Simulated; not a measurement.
# LiLaO2 (P2_1/c): V_La, q = −2

Aim: the structure, spin and electronic states of V_La in LiLaO2 (P2_1/c) with charge −2. The model is a cell of 64 host atoms with 1 La taken out.

Main program and level: unnamed code; plane-wave PAW DFT, PBEsol; relaxation and single points of a defect supercell at fixed charge in a uniform background.

## Step 1: Set-up

The cell holds 63 atoms: 16 Li, 15 La and 32 O. Its edges and angles: a = 10.981 Å, b = 9.563 Å, c = 10.981 Å, α = 111.2°, β = 111.8°, γ = 111.1°. It derives from LiLaO2 (space group P2_1/c). Nearest the centre at fractional (0.313, 0.498, 0.614): O60 at 2.41 Å, O48 at 2.45 Å, O45 at 2.46 Å, O33 at 2.48 Å, O56 at 2.50 Å, O39 at 2.53 Å, O40 at 2.54 Å, Li7 at 2.75 Å. The cell carries charge −2.

Screening for the image-charge correction: ε∞ = (4.50, 4.58, 4.51), ε0 = principal values (19.87, 20.07, 24.42), from a response run on this crystal (DFPT, PBEsol) at that run's own cell.

The cell's shortest repeat is 9.6 Å.

The total moment is held at 1 μB.

## Step 2: Relaxing the atoms, PBEsol

Each atom starts 0.05 Å or so off its site in a random direction. Forces are taken at one point at (¼, ¼, ¼). The cell holds 2 electrons more than the neutral one, with a uniform background that keeps it neutral on the whole. The electron count is odd, so at least one spin is unpaired; this run locks the moment at 1 μB.

qm2_M1.relax/input.yaml reads:

```yaml
crystal:
  lattice:
    - [-7.10172383, 6.15869257, 5.67639954]
    - [4.55785073, -6.15869257, 5.72242795]
    - [7.10172383, 6.15869257, -5.67639954]
  atoms:
    - { symbol: Li, position: [0.33570452, 0.3238903, 0.34722589] }
    - { symbol: Li, position: [0.33570452, 0.8238903, 0.84722589] }
    - { symbol: Li, position: [0.83570452, 0.3238903, 0.84722589] }
    - { symbol: Li, position: [0.83570452, 0.8238903, 0.34722589] }
    - { symbol: Li, position: [0.02333559, 0.4261097, 0.26181421] }
    - { symbol: Li, position: [0.02333559, 0.9261097, 0.76181421] }
    - { symbol: Li, position: [0.52333559, 0.4261097, 0.76181421] }
    - { symbol: Li, position: [0.52333559, 0.9261097, 0.26181421] }
    - { symbol: Li, position: [0.16429548, 0.1761097, 0.65277411] }
    - { symbol: Li, position: [0.16429548, 0.6761097, 0.15277411] }
    - { symbol: Li, position: [0.66429548, 0.1761097, 0.15277411] }
    - { symbol: Li, position: [0.66429548, 0.6761097, 0.65277411] }
    - { symbol: Li, position: [0.47666441, 0.0738903, 0.73818579] }
    - { symbol: Li, position: [0.47666441, 0.5738903, 0.23818579] }
    - { symbol: Li, position: [0.97666441, 0.0738903, 0.23818579] }
    - { symbol: Li, position: [0.97666441, 0.5738903, 0.73818579] }
    - { symbol: La, position: [0.31346854, 0.49787746, 0.61403179] }
    - { symbol: La, position: [0.31346854, 0.99787746, 0.11403179] }
    - { symbol: La, position: [0.81346854, 0.49787746, 0.11403179] }
    - { symbol: La, position: [0.81346854, 0.99787746, 0.61403179] }
    - { symbol: La, position: [0.11615433, 0.25212254, 0.06559107] }
    - { symbol: La, position: [0.11615433, 0.75212254, 0.56559107] }
    - { symbol: La, position: [0.61615433, 0.25212254, 0.56559107] }
    - { symbol: La, position: [0.61615433, 0.75212254, 0.06559107] }
    - { symbol: La, position: [0.18653146, 0.00212254, 0.38596821] }
    - { symbol: La, position: [0.18653146, 0.50212254, 0.88596821] }
    - { symbol: La, position: [0.68653146, 0.00212254, 0.88596821] }
    - { symbol: La, position: [0.68653146, 0.50212254, 0.38596821] }
    - { symbol: La, position: [0.38384567, 0.24787746, 0.93440893] }
    - { symbol: La, position: [0.38384567, 0.74787746, 0.43440893] }
    - { symbol: La, position: [0.88384567, 0.24787746, 0.43440893] }
    - { symbol: La, position: [0.88384567, 0.74787746, 0.93440893] }
    - { symbol: O, position: [0.12729314, 0.05250471, 0.16469353] }
    - { symbol: O, position: [0.12729314, 0.55250471, 0.66469353] }
    - { symbol: O, position: [0.62729314, 0.05250471, 0.66469353] }
    - { symbol: O, position: [0.62729314, 0.55250471, 0.16469353] }
    - { symbol: O, position: [0.11218881, 0.19749529, 0.82478842] }
    - { symbol: O, position: [0.11218881, 0.69749529, 0.32478842] }
    - { symbol: O, position: [0.61218881, 0.19749529, 0.32478842] }
    - { symbol: O, position: [0.61218881, 0.69749529, 0.82478842] }
    - { symbol: O, position: [0.37270686, 0.44749529, 0.83530647] }
    - { symbol: O, position: [0.37270686, 0.94749529, 0.33530647] }
    - { symbol: O, position: [0.87270686, 0.44749529, 0.33530647] }
    - { symbol: O, position: [0.87270686, 0.94749529, 0.83530647] }
    - { symbol: O, position: [0.38781119, 0.30250471, 0.17521158] }
    - { symbol: O, position: [0.38781119, 0.80250471, 0.67521158] }
    - { symbol: O, position: [0.88781119, 0.30250471, 0.67521158] }
    - { symbol: O, position: [0.88781119, 0.80250471, 0.17521158] }
    - { symbol: O, position: [0.08328271, 0.18499896, 0.47130777] }
    - { symbol: O, position: [0.08328271, 0.68499896, 0.97130777] }
    - { symbol: O, position: [0.58328271, 0.18499896, 0.97130777] }
    - { symbol: O, position: [0.58328271, 0.68499896, 0.47130777] }
    - { symbol: O, position: [0.28630881, 0.06500104, 0.64828375] }
    - { symbol: O, position: [0.28630881, 0.56500104, 0.14828375] }
    - { symbol: O, position: [0.78630881, 0.06500104, 0.14828375] }
    - { symbol: O, position: [0.78630881, 0.56500104, 0.64828375] }
    - { symbol: O, position: [0.41671729, 0.31500104, 0.52869223] }
    - { symbol: O, position: [0.41671729, 0.81500104, 0.02869223] }
    - { symbol: O, position: [0.91671729, 0.31500104, 0.02869223] }
    - { symbol: O, position: [0.91671729, 0.81500104, 0.52869223] }
    - { symbol: O, position: [0.21369119, 0.43499896, 0.35171625] }
    - { symbol: O, position: [0.21369119, 0.93499896, 0.85171625] }
    - { symbol: O, position: [0.71369119, 0.43499896, 0.85171625] }
    - { symbol: O, position: [0.71369119, 0.93499896, 0.35171625] }
  supercell: [1, 1, 1]
  defects: [{ vacancy: 16 }]
total_charge: -2
basis:
  ecutwfc: 420
  xc_grid: 2
hamiltonian:
  xc: pbesol
kpoints:
  mp_grid: { grid: [1, 1, 1], shift: [0.25, 0.25, 0.25] }
magnetization:
  spin_polarized: true
  initial_magnetization: 1
  spin_locking: { lock_magnetization: hard }
scf:
  occupations: { method: fixed }
  max_iter: 80
output:
  forces: true
  charged_corrections:
    epsilon: [4.5, 4.58, 4.51]
    static_epsilon: [[20.94, 0.0, 1.74], [0.0, 19.87, 0.0], [1.74, 0.0, 23.55]]
relax:
  f_tol: 0.02
  max_steps: 80
  random_displacement: { amplitude: 0.05, seed: 2571 }
checkpoint:
  write: "../qm2_M1.relax.run"
  compress: false
  write_wavefunctions: true
  write_every: 100000
```

Started as:

```
$ dft run input.yaml --threads 4 --pin off --max-ram 14131MiB --backend cpu --events-out ev --progress --plain --runs-dir out
```

Numbers of over 12 decimals in the logs are rounded to 6 here.

The log of the run:

```text
[... repeated set-up lines and file paths are left out, and long positions are rounded to six places ...]
Engine: dft, aarch64-unknown-linux-gnu
Pseudopotentials: kind: paw
Pseudopotential: Li, paw, valence charge 3, recommended cutoff 420 eV (normal), Li.paw
Pseudopotential: La, paw, valence charge 11, recommended cutoff 420 eV (normal), La.paw
Pseudopotential: O, paw, valence charge 6, recommended cutoff 420 eV (normal), O.paw
Functional definition: PBEsol
  exchange = pbesol_x
  correlation = pbesol_c
Crystal: 63 atoms, lattice volume = 819.245 Å³
Basis set: ecut = 420 eV, 16015 PW (Γ), exchange–correlation on 150×128×150 points (8 copies of the dense FFT grid, shifted against one another)
Bands: 267, of which v1, the nominal top of the filled ones, is band 204 counted from 1 (203 counted from 0)
Symmetry: 1 space group operations
k-points: 1
Non-local potential: Li, projectors of the file, l = 0: 3, l = 1: 2, l = 2: 1
Non-local potential: La, projectors of the file, l = 0: 3, l = 1: 2, l = 2: 2, l = 3: 3
Non-local potential: O, projectors of the file, l = 0: 2, l = 1: 2, l = 2: 1
PAW form: soft (Blöchl's): semilocal exchange-correlation on the pseudo side does not see the compensation charge
PAW frozen core: La, regenerated for the run's functional, and the local potential with it (the file was generated under x = pbe(κ = 0.804, μ = 0.219515), c = pbe(β = 0.066725))
PAW frozen core: O, regenerated for the run's functional, and the local potential with it (the file was generated under x = pbe(κ = 0.804, μ = 0.219515), c = pbe(β = 0.066725))
PAW one-centre angular grid: Li, 110 points (default); XC on 64 Gauss nodes
PAW one-centre angular grid: La, 590 points (default); XC on 64 Gauss nodes
PAW one-centre angular grid: O, 110 points (default); XC on 64 Gauss nodes
Initial density: superposition of atomic densities (chi_scale 0.1, normalization cell, long waves kept (reshape's long-wave potential 0.28 eV rms))
Starting moments: Σ|m| = 1 μB on 63 of 63 sites
Initial wavefunctions: pseudopotential atomic-orbital guess
Functional: x = pbesol(κ = 0.804, μ = 0.123457), c = pbesol(β = 0.046)
SCF iter   1: F=—  HF=-113695.963703 eV  |F-HF|=—  |Δ(HF+E_count)|=         —  Δρ=4.35e-2 (↑3.95e-2 ↓4.35e-2)  dr2=6.85e1  dr2_m=2.93e-1  M=1.000 μB ∫|m|=1.046 μB  β_m=0.30  ethr=3.10e-3  ⟨swp⟩=5.0  Hψ=1796  notcnv=0  defer=110
preconditioner: auto → Resta (q_TF=auto, 2.428 Å⁻¹)  ε∞=6.1  [insulator: Δε(μ)=0.167 eV  Ē_g=10.672 eV  n_scr=194 (ndim 8)  ℏωp=24.1 eV  f_vac=0.001  ε∞_Penn≈6.1]
spin=Collinear: Resta preconditioning applied to the charge; magnetization (m = ρ↑ − ρ↓) channel mixes plain (no charge-response kernel on spin).
SCF iter   2: F=—  HF=-113686.542498 eV  |F-HF|=—  |Δ(HF+E_count)|=    9.42e0  Δρ=1.85e-2 (↑1.47e-2 ↓1.85e-2)  dr2=1.14e1  dr2_m=2.68e-1  M=1.000 μB ∫|m|=1.064 μB  β_m=0.34  ethr=3.10e-3  ⟨swp⟩=5.0  Hψ=886  notcnv=0  defer=118
SCF iter   3: F=—  HF=-113686.125464 eV  |F-HF|=—  |Δ(HF+E_count)|=   4.17e-1  Δρ=2.01e-2 (↑1.02e-2 ↓2.01e-2)  dr2=9.40e0  dr2_m=4.66e-1  M=1.000 μB ∫|m|=1.120 μB  β_m=0.39  ethr=2.81e-3  ⟨swp⟩=3.0  Hψ=851  notcnv=0  defer=120
SCF iter   4: F=—  HF=-113685.812788 eV  |F-HF|=—  |Δ(HF+E_count)|=   3.13e-1  Δρ=1.79e-2 (↑7.89e-3 ↓1.79e-2)  dr2=6.56e0  dr2_m=3.72e-1  M=1.000 μB ∫|m|=1.133 μB  β_m=0.38  ethr=2.31e-3  ⟨swp⟩=3.0  Hψ=726  notcnv=0  defer=120
SCF iter   5: F=—  HF=-113685.590039 eV  |F-HF|=—  |Δ(HF+E_count)|=   2.23e-1  Δρ=1.79e-2 (↑4.94e-3 ↓1.79e-2)  dr2=4.99e0  dr2_m=4.11e-1  M=1.000 μB ∫|m|=1.187 μB  β_m=0.30  ethr=1.61e-3  ⟨swp⟩=3.0  Hψ=862  notcnv=0  defer=120
SCF iter   6: F=—  HF=-113685.176401 eV  |F-HF|=—  |Δ(HF+E_count)|=   4.14e-1  Δρ=1.08e-2 (↑2.08e-3 ↓1.08e-2)  dr2=1.40e0  dr2_m=2.05e-1  M=1.000 μB ∫|m|=1.171 μB  β_m=0.65  ethr=1.22e-3  ⟨swp⟩=2.0  Hψ=459  notcnv=0  defer=123
SCF iter   7: F=—  HF=-113685.253155 eV  |F-HF|=—  |Δ(HF+E_count)|=   7.68e-2  Δρ=7.95e-3 (↑3.15e-3 ↓7.95e-3)  dr2=1.07e0  dr2_m=7.47e-2  M=1.000 μB ∫|m|=1.153 μB  β_m=0.53  ethr=3.44e-4  ⟨swp⟩=3.0  Hψ=788  notcnv=0  defer=123
SCF iter   8: F=—  HF=-113685.162705 eV  |F-HF|=—  |Δ(HF+E_count)|=   9.04e-2  Δρ=6.34e-3 (↑8.64e-4 ↓6.34e-3)  dr2=4.90e-1  dr2_m=7.14e-2  M=1.000 μB ∫|m|=1.154 μB  β_m=0.59  ethr=2.63e-4  ⟨swp⟩=2.0  Hψ=664  notcnv=0  defer=123
SCF iter   9: F=—  HF=-113685.193682 eV  |F-HF|=—  |Δ(HF+E_count)|=   3.10e-2  Δρ=6.79e-3 (↑1.13e-3 ↓6.79e-3)  dr2=6.02e-1  dr2_m=8.13e-2  M=1.000 μB ∫|m|=1.163 μB  β_m=0.48  ethr=1.20e-4  ⟨swp⟩=2.0  Hψ=453  notcnv=0  defer=123
SCF iter  10: F=—  HF=-113685.179158 eV  |F-HF|=—  |Δ(HF+E_count)|=   1.45e-2  Δρ=4.54e-3 (↑4.75e-4 ↓4.54e-3)  dr2=2.65e-1  dr2_m=3.75e-2  M=1.000 μB ∫|m|=1.157 μB  β_m=0.60  ethr=1.20e-4  ⟨swp⟩=2.0  Hψ=418  notcnv=0  defer=122
SCF iter  11: F=—  HF=-113685.176078 eV  |F-HF|=—  |Δ(HF+E_count)|=   3.08e-3  Δρ=4.94e-3 (↑4.29e-4 ↓4.94e-3)  dr2=2.82e-1  dr2_m=4.62e-2  M=1.000 μB ∫|m|=1.159 μB  β_m=0.49  ethr=6.52e-5  ⟨swp⟩=3.0  Hψ=425  notcnv=0  defer=123
SCF iter  12: F=—  HF=-113685.175621 eV  |F-HF|=—  |Δ(HF+E_count)|=   4.58e-4  Δρ=1.03e-3 (↑2.01e-4 ↓1.03e-3)  dr2=9.88e-3  dr2_m=2.08e-3  M=1.000 μB ∫|m|=1.149 μB  β_m=0.52  ethr=6.52e-5  ⟨swp⟩=1.0  Hψ=483  notcnv=0  defer=120
SCF iter  13: F=—  HF=-113685.176386 eV  |F-HF|=—  |Δ(HF+E_count)|=   7.65e-4  Δρ=2.06e-3 (↑1.17e-4 ↓2.06e-3)  dr2=5.09e-2  dr2_m=7.96e-3  M=1.000 μB ∫|m|=1.152 μB  β_m=0.52  ethr=2.43e-6  ⟨swp⟩=2.0  Hψ=526  notcnv=0  defer=123
SCF iter  14: F=—  HF=-113685.177243 eV  |F-HF|=—  |Δ(HF+E_count)|=   8.58e-4  Δρ=3.03e-3 (↑1.08e-4 ↓3.03e-3)  dr2=1.05e-1  dr2_m=1.69e-2  M=1.000 μB ∫|m|=1.152 μB  β_m=0.36  ethr=2.43e-6  ⟨swp⟩=1.0  Hψ=416  notcnv=0  defer=123
SCF iter  15: F=—  HF=-113685.176770 eV  |F-HF|=—  |Δ(HF+E_count)|=   4.73e-4  Δρ=1.26e-3 (↑7.17e-5 ↓1.26e-3)  dr2=1.87e-2  dr2_m=2.95e-3  M=1.000 μB ∫|m|=1.151 μB  β_m=0.35  ethr=2.43e-6  ⟨swp⟩=2.0  Hψ=420  notcnv=0  defer=123
SCF iter  16: F=—  HF=-113685.176651 eV  |F-HF|=—  |Δ(HF+E_count)|=   1.19e-4  Δρ=6.97e-4 (↑3.53e-5 ↓6.97e-4)  dr2=5.71e-3  dr2_m=8.97e-4  M=1.000 μB ∫|m|=1.150 μB  β_m=0.44  ethr=2.43e-6  ⟨swp⟩=1.0  Hψ=416  notcnv=0  defer=123
SCF iter  17: F=—  HF=-113685.176681 eV  |F-HF|=—  |Δ(HF+E_count)|=   3.01e-5  Δρ=2.25e-4 (↑3.74e-5 ↓2.25e-4)  dr2=6.53e-4  dr2_m=8.79e-5  M=1.000 μB ∫|m|=1.150 μB  β_m=0.36  ethr=1.40e-6  ⟨swp⟩=1.0  Hψ=416  notcnv=0  defer=123
SCF iter  18: F=—  HF=-113685.176708 eV  |F-HF|=—  |Δ(HF+E_count)|=   2.75e-5  Δρ=6.02e-4 (↑2.03e-5 ↓6.02e-4)  dr2=4.26e-3  dr2_m=6.72e-4  M=1.000 μB ∫|m|=1.150 μB  β_m=0.29  ethr=1.60e-7  ⟨swp⟩=2.0  Hψ=450  notcnv=0  defer=123  recentre
[...]
SCF iter   1: F=—  HF=-113688.030512 eV  |F-HF|=—  |Δ(HF+E_count)|=         —  Δρ=2.44e-4 (↑1.80e-4 ↓2.44e-4)  dr2=1.37e-3  dr2_m=2.99e-5  M=1.000 μB ∫|m|=1.144 μB  β_m=0.30  ethr=6.59e-6  ⟨swp⟩=5.0  Hψ=864  notcnv=0  defer=123
SCF iter   2: F=—  HF=-113688.030393 eV  |F-HF|=—  |Δ(HF+E_count)|=   1.19e-4  Δρ=1.64e-4 (↑1.19e-4 ↓1.64e-4)  dr2=5.67e-4  dr2_m=2.06e-5  M=1.000 μB ∫|m|=1.143 μB  β_m=0.42  ethr=3.38e-7  ⟨swp⟩=2.0  Hψ=670  notcnv=0  defer=123
SCF iter   3: F=—  HF=-113688.030386 eV  |F-HF|=—  |Δ(HF+E_count)|=   6.36e-6  Δρ=2.39e-4 (↑7.95e-5 ↓2.39e-4)  dr2=9.66e-4  dr2_m=7.80e-5  M=1.000 μB ∫|m|=1.143 μB  β_m=0.39  ethr=1.39e-7  ⟨swp⟩=2.0  Hψ=503  notcnv=0  defer=112
SCF iter   4: F=—  HF=-113688.030360 eV  |F-HF|=—  |Δ(HF+E_count)|=   2.65e-5  Δρ=1.51e-4 (↑4.04e-5 ↓1.51e-4)  dr2=3.59e-4  dr2_m=3.47e-5  M=1.000 μB ∫|m|=1.144 μB  β_m=0.36  ethr=1.39e-7  ⟨swp⟩=2.0  Hψ=467  notcnv=0  defer=112
SCF iter   5: F=—  HF=-113688.030341 eV  |F-HF|=—  |Δ(HF+E_count)|=   1.88e-5  Δρ=4.61e-5 (↑1.84e-5 ↓4.61e-5)  dr2=4.03e-5  dr2_m=2.87e-6  M=1.000 μB ∫|m|=1.143 μB  β_m=0.33  ethr=8.81e-8  ⟨swp⟩=1.0  Hψ=422  notcnv=0  defer=112
SCF iter   6: F=—  HF=-113688.030376 eV  |F-HF|=—  |Δ(HF+E_count)|=   3.53e-5  Δρ=1.51e-5 (↑1.11e-5 ↓1.51e-5)  dr2=5.64e-6  dr2_m=2.49e-7  M=1.000 μB ∫|m|=1.143 μB  β_m=0.55  ethr=9.90e-9  ⟨swp⟩=2.5  Hψ=616  notcnv=0  defer=112
SCF iter   7: F=—  HF=-113688.030377 eV  |F-HF|=—  |Δ(HF+E_count)|=   2.64e-7  Δρ=8.37e-6 (↑5.48e-6 ↓8.37e-6)  dr2=1.56e-6  dr2_m=4.18e-8  M=1.000 μB ∫|m|=1.143 μB  β_m=0.48  ethr=1.39e-9  ⟨swp⟩=2.0  Hψ=807  notcnv=0  defer=112
SCF iter   8: F=—  HF=-113688.030377 eV  |F-HF|=—  |Δ(HF+E_count)|=   4.31e-8  Δρ=3.73e-6 (↑1.97e-6 ↓3.73e-6)  dr2=2.36e-7  dr2_m=1.85e-8  M=1.000 μB ∫|m|=1.143 μB  β_m=0.62  ethr=3.83e-10  ⟨swp⟩=2.0  Hψ=613  notcnv=0  defer=112
iter 9 did not close the SCF: its close was put off for a magnetic moment that had not settled (scf_convergence_deferred on its scf_iter line)
SCF iter   9: F=-113688.030377 eV  HF=-113688.030377 eV  |F-HF|=5.55e-8  |Δ(HF+E_count)|=   7.55e-8  Δρ=2.14e-6 (↑1.39e-6 ↓2.14e-6)  dr2=9.71e-8  dr2_m=2.72e-9  M=1.000 μB ∫|m|=1.143 μB  β_m=0.55  ethr=2.46e-11  ⟨swp⟩=3.5  Hψ=1371  notcnv=0
iter 10 did not close the SCF: its close was put off for a magnetic moment that had not settled (scf_convergence_deferred on its scf_iter line)
SCF iter  10: F=-113688.030377 eV  HF=-113688.030377 eV  |F-HF|=6.87e-9  |Δ(HF+E_count)|=   4.85e-9  Δρ=9.39e-7 (↑5.20e-7 ↓9.39e-7)  dr2=1.97e-8  dr2_m=7.10e-10  M=1.000 μB ∫|m|=1.143 μB  β_m=0.53  ethr=2.39e-11  ⟨swp⟩=1.0  Hψ=1155  notcnv=0
SCF iter  11: F=-113688.030377 eV  HF=-113688.030377 eV  |F-HF|=4.07e-10  |Δ(HF+E_count)|=   4.39e-9  Δρ=4.18e-7 (↑2.29e-7 ↓4.18e-7)  dr2=3.32e-9  dr2_m=2.16e-10  M=1.000 μB ∫|m|=1.143 μB  ethr=4.83e-12  ⟨swp⟩=1.0  Hψ=1249  notcnv=0
SCF 13 converged in 11 iterations: F = -113688.030377 eV  dr2 = 3.32e-9
relax step  13: F+E_penalty+E_count = -113688.03037663 eV  Δ(F+E_penalty+E_count) = -5.978e-4 eV  max|allowed force component| = 8.979e-3 eV/Å  Δτ_max = 0.0121 Å  (11 SCF iters, accepted)
NSCF: frozen V_eff on 1 k-points
the band table was solved once a step of the walk had ended and its energy, with any forces and stress, was formed, with the checks that follow a solve (2772 applications of the Hamiltonian). They found nothing against the state; [...]
SCF converged after 11 iterations
Stability checked in part: among states of this total moment the steps that led to this state did not find it unstable. No probe was made; neither looks for a lower state of another moment (fixed_total_moment; see scf.lower_state_search)
Magnetization: 1.0000 μB (204.0000 up, 203.0000 down)
Absolute magnetization: 1.1463 μB (∫|ρ↑−ρ↓|, with the PAW one-centre terms)
Spin contamination: 0.0010 ħ² per cell (⟨S²⟩ above its minimum at these occupations)
Per-site moments (μB) at R_I (Å): [(-0.000238491, 0.750139), (-0.000188178, 0.794016), (-0.00011239, 0.772577), [... 60 left out ...]
Free energy (F): -113688.030377 eV
Harris-Foulkes:  -113688.030377 eV  (|F-HF|=4.07e-10)
Internal energy: -113688.030377 eV  (E = F + TS)
E sigma→0 (E₀):  -113688.030377 eV
Fermi energy:    7.966606 (↑ 7.913446, ↓ 7.966606) eV
--- Per-component energies (eV) ---
  E_band       = -1455.658877
  E_kinetic    = 8901.502808
  E_local      = -16938.333515  (includes V_loc(G=0)·N_el)
  E_nonlocal   = 2494.282455
  E_hartree    = 5950.600955
  E_xc         = -4634.761475
  E_vxc        = -5497.237065  (∫ρ·V_xc dr)
  E_paw        = -85130.037590  (= ΣΔE_a)
  E_vpaw       = -2317.153182  (= ΣTr[D̂ρ^β])
  E_aug_tail   = 0.077503  (compensation charges beyond the density's cutoff)
  E_ewald      = -24335.033373
  E_core_change = 3.671855  (= ΣΔE_core)
  E_smearing   = -0.000000  (= −TS)
  E_closure    = -0.000000  (closes the sum)
  E_deformation_potential = -39.550793  (in the stress; not in F)
  Σ components = -113688.030377   (vs F -113688.030377, Δ=0.00e0)
--- Forces (eV/Å), atoms counted from 1 ---
  atom   1  Li     0.00011184     0.00132480     0.00219339
  atom   2  Li     0.00107812    -0.00012812    -0.00056037
  [... 4 atoms left out ...]
  atom   7  Li     0.00179582     0.00148424     0.00119349
  [... 25 atoms left out ...]
  atom  33  O     -0.00191445     0.00177984    -0.00081616
  [... 5 atoms left out ...]
  atom  39  O     -0.00058919     0.00148324    -0.00463735
  atom  40  O     -0.00232017    -0.00173129     0.00151471
  [... 4 atoms left out ...]
  atom  45  O     -0.00182228    -0.00379409    -0.00425917
  [... 2 atoms left out ...]
  atom  48  O      0.00024979     0.00447531     0.00097108
  [... 7 atoms left out ...]
  atom  56  O     -0.00070292    -0.00177767    -0.00486201
  [... 3 atoms left out ...]
  atom  60  O      0.00251366     0.00199945    -0.00126253
  [... 3 atoms left out ...]
  max |Σ_I F_I| component: 2.55e-5 eV/Å
--- Charged-cell corrections in eV (Makov–Payne, q = -2.000 e, ε = [[20.940, 0.000, 1.740], [0.000, 19.870, 0.000], [1.740, 0.000, 23.550]]) ---
  F (periodic)     = -113688.030377  (uncorrected; the corrections below are reported, never added to it)
  E_corr1          = +0.413392  (monopole, q²α_M/2ε̄L, of the cell on which ε is isotropic)
  F Makov-Payne    = -113687.616984  (F + E_corr1; no measured alignment; for a localised charge, not one spread in a band: unchecked)
  no potential alignment in this run, which stands beside a crystal: run the host's input off dft write-host-input, and read the two finished runs by dft place-levels (neither reads a slab, a wire or a sheet, whose cell leaves a vacuum)
--- Band table (eV) ---
  k-point 0 ↑: bands = ["-34.7990", "-34.7658", "-34.6200", "-34.6114", [... 259 left out ...] "13.4424", "13.4527", "13.4570", "13.4647"]
  k-point 0 ↓: bands = ["-34.7993", "-34.7667", "-34.6203", "-34.6118", [... 259 left out ...] "13.4438", "13.4542", "13.4587", "13.4660"]
--- Relaxed structure (13 steps of the walk, 13 accepted, 0 SCFs on fresh bases) ---
  F+E_penalty+E_count = -113688.03037663 eV   max|allowed force component| = 8.979e-3 eV/Å
  atoms:
    - { symbol: Li, position: [0.308009, 0.323394, 0.360961] }
    - { symbol: Li, position: [0.334382, 0.802168, 0.833697] }
    [... 4 atoms left out ...]
    - { symbol: Li, position: [0.447832, 0.458575, 0.715685] }
    [... 25 atoms left out ...]
    - { symbol: O, position: [0.110521, 0.563691, 0.671928] }
    [... 5 atoms left out ...]
    - { symbol: O, position: [0.629635, 0.708443, 0.838764] }
    - { symbol: O, position: [0.379110, 0.453358, 0.852674] }
    [... 4 atoms left out ...]
    - { symbol: O, position: [0.387118, 0.821397, 0.677634] }
    [... 2 atoms left out ...]
    - { symbol: O, position: [0.052906, 0.136626, 0.459943] }
    [... 7 atoms left out ...]
    - { symbol: O, position: [0.430638, 0.322272, 0.525825] }
    [... 3 atoms left out ...]
    - { symbol: O, position: [0.193356, 0.425103, 0.325673] }
    [... 3 atoms left out ...]
```

The job ended after 6.7 min (4 threads of Arm Neoverse V1, shared host; peak memory 2.6 GiB; 26 min of CPU time).

[end of part 1 of 2]

[Logs are printed without paths, hosts, clocks, repeated set-up lines and the standing remarks that a program may print on its own settings, such as how far it seeks lower states.]

[Hosts, paths, dates, database ids (printed as entryN), source tags and the programs' standing remarks are cut or masked in the printed files.]

[A defect's name tells the site on which it was built; relaxed atoms can leave that site.]

[For some hosts the program warned that the k-mesh of the response run may be too coarse for force constants and the static dielectric constant; such warnings are not shown here.]
